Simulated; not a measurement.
# Cs2MnCl4: exchange against the Hubbard U, a fit and a prediction

How does one exchange coupling of Cs2MnCl4 follow the Hubbard U? One row of the series is withheld as a test of the fit.

Program: an electronic-structure code. Level of theory: PBEsol with U = 4 eV on Mn d; plane-wave spin-polarised DFT, collinear, default PAW files, exchange couplings from one run's states. Results are calculated unless marked as measured.

**1. Starting point**

The structure is tetragonal, space group I4/mmm (No. 139). The conventional cell has a = 5.140 Å, b = 5.140 Å, c = 16.991 Å, α = 90.00°, β = 90.00°, γ = 90.00°. Nearest to Cs lie 9 Cl at 3.54 to 3.64 Å. Mn has 6 Cl at 2.52 to 2.57 Å nearest. Nearest to Cl lie 1 Mn at 2.52 Å and 5 Cs at 3.54 to 3.64 Å. Nearest to Cl lie 2 Mn at 2.57 Å and 4 Cs at 3.54 Å. Farther neighbours and most contacts between anions are not listed.

**2. The reference run**

input.yaml reads:

```yaml
crystal:
  lattice:
    - [-2.570092195, 2.570092195, 8.49526363]
    - [2.570092195, -2.570092195, 8.49526363]
    - [5.14018439, 5.14018439, -16.99052726]
  atoms:
    - { symbol: Cs, position: [0.35680237, 0.35680237, 0.0] }
    - { symbol: Cs, position: [0.35680237, 0.35680237, 0.5] }
    - { symbol: Cs, position: [0.64319763, 0.64319763, 0.0] }
    - { symbol: Cs, position: [0.64319763, 0.64319763, 0.5] }
    - { symbol: Mn, position: [0.0, 0.0, 0.0], spin: 4.5 }
    - { symbol: Mn, position: [0.0, 0.0, 0.5], spin: -4.5 }
    - { symbol: Cl, position: [0.14851581, 0.14851581, 0.0] }
    - { symbol: Cl, position: [0.14851581, 0.14851581, 0.5] }
    - { symbol: Cl, position: [0.85148419, 0.85148419, 0.0] }
    - { symbol: Cl, position: [0.85148419, 0.85148419, 0.5] }
    - { symbol: Cl, position: [0.5, 0.0, 0.25] }
    - { symbol: Cl, position: [0.5, 0.0, 0.75] }
    - { symbol: Cl, position: [0.0, 0.5, 0.25] }
    - { symbol: Cl, position: [0.0, 0.5, 0.75] }
magnetization:
  spin_polarized: true
kpoints:
  mp_grid: { grid: [6, 6, 3] }
  band_path:
    path:
      - [0.0, 0.0, 0.0]
      - [-0.5, -0.5, 1.0]
      - [-0.2957629159, -0.7042370841, 1.0]
      - [0.2957629159, -0.2957629159, 0.0]
      - [0.0, 0.0, 0.0]
      - [0.0, 0.0, -0.5]
      - [0.2957629159, -0.2957629159, -0.5]
    npoints: 11
hamiltonian:
  xc: pbesol
  hubbard:
    sites: [{ species: Mn, l: d, u_eff: 4.0, starting_ns: occupation_matrices }]
    projectors: ortho-atomic
scf:
  occupations: { method: fermi_dirac, width: 0.02 }
  lower_state_search: "off"
output:
  write_bands: true
  eigenstates:
    nscf_kmesh: { grid: [6, 6, 3] }
    top_band: c91
    exchange_couplings: { magnetic: [{ species: Mn }] }
checkpoint:
  read: ground.run
```

The run is started by

```console
$ dft run input.yaml --threads 4 --pin off --max-ram 15360MiB --backend cpu --events-out ev --progress --plain --runs-dir out
```

Numbers of over 12 decimals in the logs are rounded to 6 here.

The log of the run:

```text
Warning: checkpoint.read: basis.fft_grid_basis: the saved state records [[1, -1, 0], [0, 1, 0], [1, 1, 1]]; without it this run's FFT boxes would lie on [[1, 1, 1], [0, 1, 0], [-1, 1, 0]]; this run lays them on the saved basis, on which the saved density and orbitals are stored
hamiltonian.hubbard.sites[].starting_ns: atoms 4, 5 take their starting occupation matrices from occupation_matrices, whose run converged
[...]
k-point 0 ↑: bands = [... 57 lower, 2.3174, 2.3334, 2.3582, 2.5848, 6.9687, 7.5464, 7.6331, 7.6605, ... 15 higher]
  k-point 1 ↑: bands = [... 57 lower, 2.2451, 2.2672, 2.5311, 2.7086, 7.5398, 7.6002, 7.6648, 7.6838, ... 15 higher]
  k-point 2 ↑: bands = [... 57 lower, 2.2381, 2.2998, 2.3612, 2.6952, 7.3455, 7.5883, 7.6254, 7.6639, ... 15 higher]
  k-point 25 ↓: bands = [... 57 lower, 2.1787, 2.2793, 2.5315, 2.7941, 7.5540, 7.6361, 7.7102, 7.7662, ... 15 higher]
Occupation matrices written to <dir>
[key lines of the parts left out:]
SCF converged after 3 iterations
Magnetization: 0.0000 μB (61.0000 up, 61.0000 down)
Free energy (F): -38588.490393 eV
Fermi energy:    4.920060 eV
```

Run time: 10 min. Hardware: 4 threads of Arm Neoverse V1, shared host; peak memory 5.2 GiB; 41 min of CPU time.

The state is antiferromagnetic, the couplings are taken by the formula for constrained moments, and E = −Σ J_ij e_i·e_j over ordered pairs of unit vectors. The series follows the Mn–Mn pairs at 5.14 Å that are the strongest in this run. The other runs read the same saved state with another U_eff and converge it again.

**3. The series**

| U (eV) | J (meV) | mean-field temperature (K) | largest moment (μB) | cheapest rotation on the mesh | gap |
| --- | --- | --- | --- | --- | --- |
| 0 | -7.599 | 235 | 4.29 | not negative | open |
| 2.4 | ? | ? | ? | ? | ? |
| 4 | -2.432 | 73.5 | 4.45 | not negative | open |
| 5.6 | -1.397 | 41.9 | 4.50 | not negative | open |

The cheapest rotation is the lowest energy of a small turn of the moments; a negative one marks a state that is not the lowest by its couplings. Wanted: J at U = 2.4 eV.

**4. The fit**

As a first guess: antiferromagnetic exchange by virtual hops, direct or through an anion, goes as t²/(U + Δ) in its simplest form, with a hopping t and an offset Δ that U does not change. Then 1/|J| is a straight line in U: 1/|J| = a + b U.

| x = U | y = 1/\|J\| | x − x̄ | y − ȳ | fit |
| --- | --- | --- | --- | --- |
| 0 | 0.1316 | -3.20 | -0.288 | 0.1069 |
| 4 | 0.4112 | 0.800 | -0.00835 | 0.4977 |
| 5.6 | 0.7158 | 2.4 | 0.296 | 0.6540 |

With x̄ = 3.200 and ȳ = 0.4195, least squares gives b = Σ(x − x̄)(y − ȳ)/Σ(x − x̄)² = 0.09770 and a = ȳ − b x̄ = 0.1069. At x = 2.4 the line gives y = 0.3414, so J = -2.93 meV.

**5. Results**

```yaml
j_predicted_by_the_fit: -2.93 meV
j_of_the_withheld_run: -3.93 meV
mean_field_temperature_of_the_withheld_run: 120 K
largest_moment_of_the_withheld_run: 4.40 μB
its_cheapest_rotation_and_gap: not negative, open
```

In words: The fit predicts -2.93 meV, and the withheld run gave -3.93 meV: a miss of 25 %. The line holds the rows used within 24 % of J, so this law does not describe the series. No offset Δ is read from this fit. In 4 of the 4 runs the program gave no Tyablikov temperature (mean unsettled).

**Limits.** Leaving out the upper third of the empty bands moves the rigid couplings by up to 15 % in these runs, a measure of how firm the rows are. Temperatures are mean-field values for classical spins, which lie above the model's own transition. Against total energies, these couplings put the other orders at 9.2 meV («antiferro q=(0,1/2,0) +−», self-consistent 8.3) and 19 meV («ferro +», self-consistent 18) a magnetic atom above «antiferro q=(0,0,1/2) +−» (free energies at a smearing of 0.02 eV; pairs out to 11.5 Å, the last 1 Å of which moves the sums by up to 0.0021 meV; q in fractions of the reciprocal vectors of the smallest cell). The cell is a computed entry of a database, at its computed volume; whether it is the phase that this substance takes at low temperature was not checked, so the results belong to this structure alone. Left out of this account: 7 Monte Carlo runs that failed a check (kept pairs that miss the full mean field or do not join the spins in all directions, a cold end out of equilibrium, or a doubtful anisotropy). The program's own search for lower states was off in the run that this rests on.

[Logs and program files are shortened in this print: banners, set-up blocks, solver, clock and traceback lines can be left out without a mark of their own.]

[Logs are printed without paths, hosts, clocks, repeated set-up lines and the standing remarks that a program may print on its own settings, such as how far it seeks lower states.]

[Hosts, paths, dates, database ids (printed as entryN), source tags and the programs' standing remarks are cut or masked in the printed files.]

[Where a cell is said to come from a database of computed structures, the database is the Materials Project.]
